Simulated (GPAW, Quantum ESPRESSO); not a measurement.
The O K edge of atom 3 in NaHO (Cmcm), with 1 H at 0.97 Å, 1 Na at 2.28 Å and 4 Na at 2.40 Å (distorted octahedral, site symmetry m2m), was computed in 2 ways: full core hole (charged cell) and no core hole. Program and functional: Quantum ESPRESSO XSpectra, LDA, Lorentzian half width 0.3 eV up to 4 eV, rising linearly to 2.5 eV at 25 eV; cells of 6 and 24 atoms (the run without a hole in the smaller).

Each run is counted from its own lowest empty level or Fermi level and scaled to a mean of 1 over its first 20 eV. (XSpectra's own axis starts at xe0, in the gap; it has been shifted.)

| E (eV) | run 1 | run 2 |
| --- | --- | --- |
| -2.0 | 0.05 | 0.03 |
| -1.4 | 0.06 | 0.04 |
| -0.8 | 0.10 | 0.05 |
| -0.2 | 0.20 | 0.07 |
| 0.4 | 0.65 | 0.15 |
| 1.0 | 1.66 | 0.33 |
| 1.6 | 0.66 | 0.52 |
| 2.2 | 0.82 | 0.73 |
| 2.8 | 1.15 | 0.82 |
| 3.4 | 1.10 | 0.85 |
| 4.0 | 1.31 | 0.96 |
| 4.6 | 1.54 | 1.07 |
| 5.2 | 1.46 | 1.11 |
| 5.8 | 1.45 | 1.40 |
| 6.4 | 1.55 | 1.69 |
| 7.0 | 1.35 | 1.74 |
| 7.6 | 1.11 | 1.68 |
| 8.2 | 0.90 | 1.37 |
| 8.8 | 0.74 | 1.06 |
| 9.4 | 0.68 | 0.90 |
| 10.0 | 0.70 | 0.86 |
| 10.6 | 0.79 | 0.89 |
| 11.2 | 0.84 | 0.90 |
| 11.8 | 0.87 | 0.91 |
| 12.4 | 0.94 | 0.94 |
| 13.0 | 1.02 | 1.02 |
| 13.6 | 1.05 | 1.08 |
| 14.2 | 1.01 | 1.09 |
| 14.8 | 0.95 | 1.07 |
| 15.4 | 0.89 | 1.04 |
| 16.0 | 0.86 | 1.01 |
| 16.6 | 0.85 | 0.98 |
| 17.2 | 0.85 | 0.98 |
| 17.8 | 0.86 | 0.99 |
| 18.4 | 0.86 | 1.01 |
| 19.0 | 0.85 | 1.02 |
| 19.6 | 0.84 | 1.02 |
| 20.2 | 0.81 | 1.01 |
| 20.8 | 0.79 | 0.99 |
| 21.4 | 0.76 | 0.97 |
| 22.0 | 0.73 | 0.94 |
| 22.6 | 0.69 | 0.91 |
| 23.2 | 0.66 | 0.87 |
| 23.8 | 0.62 | 0.83 |
| 24.4 | 0.59 | 0.79 |
| 25.0 | 0.57 | 0.75 |
| 25.6 | 0.54 | 0.71 |
| 26.2 | 0.52 | 0.67 |
| 26.8 | 0.51 | 0.64 |
| 27.4 | 0.49 | 0.61 |
| 28.0 | 0.48 | 0.59 |
| 28.6 | 0.48 | 0.57 |
| 29.2 | 0.48 | 0.56 |
| 29.8 | 0.48 | 0.55 |
| 30.4 | 0.48 | 0.54 |
| 31.0 | 0.48 | 0.54 |
| 31.6 | 0.49 | 0.54 |

**Question.** Which run is which?

Run 1: full core hole (charged cell) (area from −2 to 6 eV 7.1, main maxima 1.0 eV (1.71), 2.6 eV (1.21), 4.7 eV (1.55) and 6.4 eV (1.55)). Run 2: no core hole (area from −2 to 6 eV 4.7, main maxima 2.2 eV (0.73), 3.1 eV (0.95), 7.1 eV (1.75), 14.1 eV (1.09) and 19.1 eV (1.02)). With each curve scaled to its own mean, the area from −2 to 6 eV with the hole is 7.1 against 4.7, and the centre of weight from −1 to 20 eV moves by -1.1 eV: the hole pulls the absorber's empty states down.

Wall times in the study that this comes from, which may hold more runs than are used here (LDA, NaHO, cutoff 62 Ry), on shared hosts:

| program | run | atoms | k-mesh | core hole | hardware | wall time |
| --- | --- | --- | --- | --- | --- | --- |
| Quantum ESPRESSO's pw.x | SCF | 6 | 8×8×8 | – | 4 MPI ranks of Arm Neoverse V1 | 55 s |
| Quantum ESPRESSO's xspectra.x | a stored spectrum broadened anew | 6 | 7×7×7 | – | 1 thread of Arm Neoverse V1 | 16 s |
| Quantum ESPRESSO's pw.x | SCF | 24 | 3×3×3 | FCH | 4 MPI ranks of Arm Neoverse V1 | 2.2 min |
| Quantum ESPRESSO's xspectra.x | a stored spectrum broadened anew | 24 | 4×4×4 | FCH | 1 thread of Arm Neoverse V1 | 6.3 s |

Each time is that of one step. Some steps read the files of earlier runs, which need not all be listed here.

[Hosts, paths, dates, database ids (printed as entryN), source tags and the programs' standing remarks are cut or masked in the printed files.]

[Lists of maxima count a maximum above −3 eV only where it reaches 4 % of the highest in the window and stands out from its surroundings by 2 % of it (1.5 % where it reaches 55 %); shoulders and weaker maxima are passed over, and of the rest the first, up to two pre-edge ones and the few strongest are named.]

[This study's Quantum ESPRESSO runs used version 7.5.]
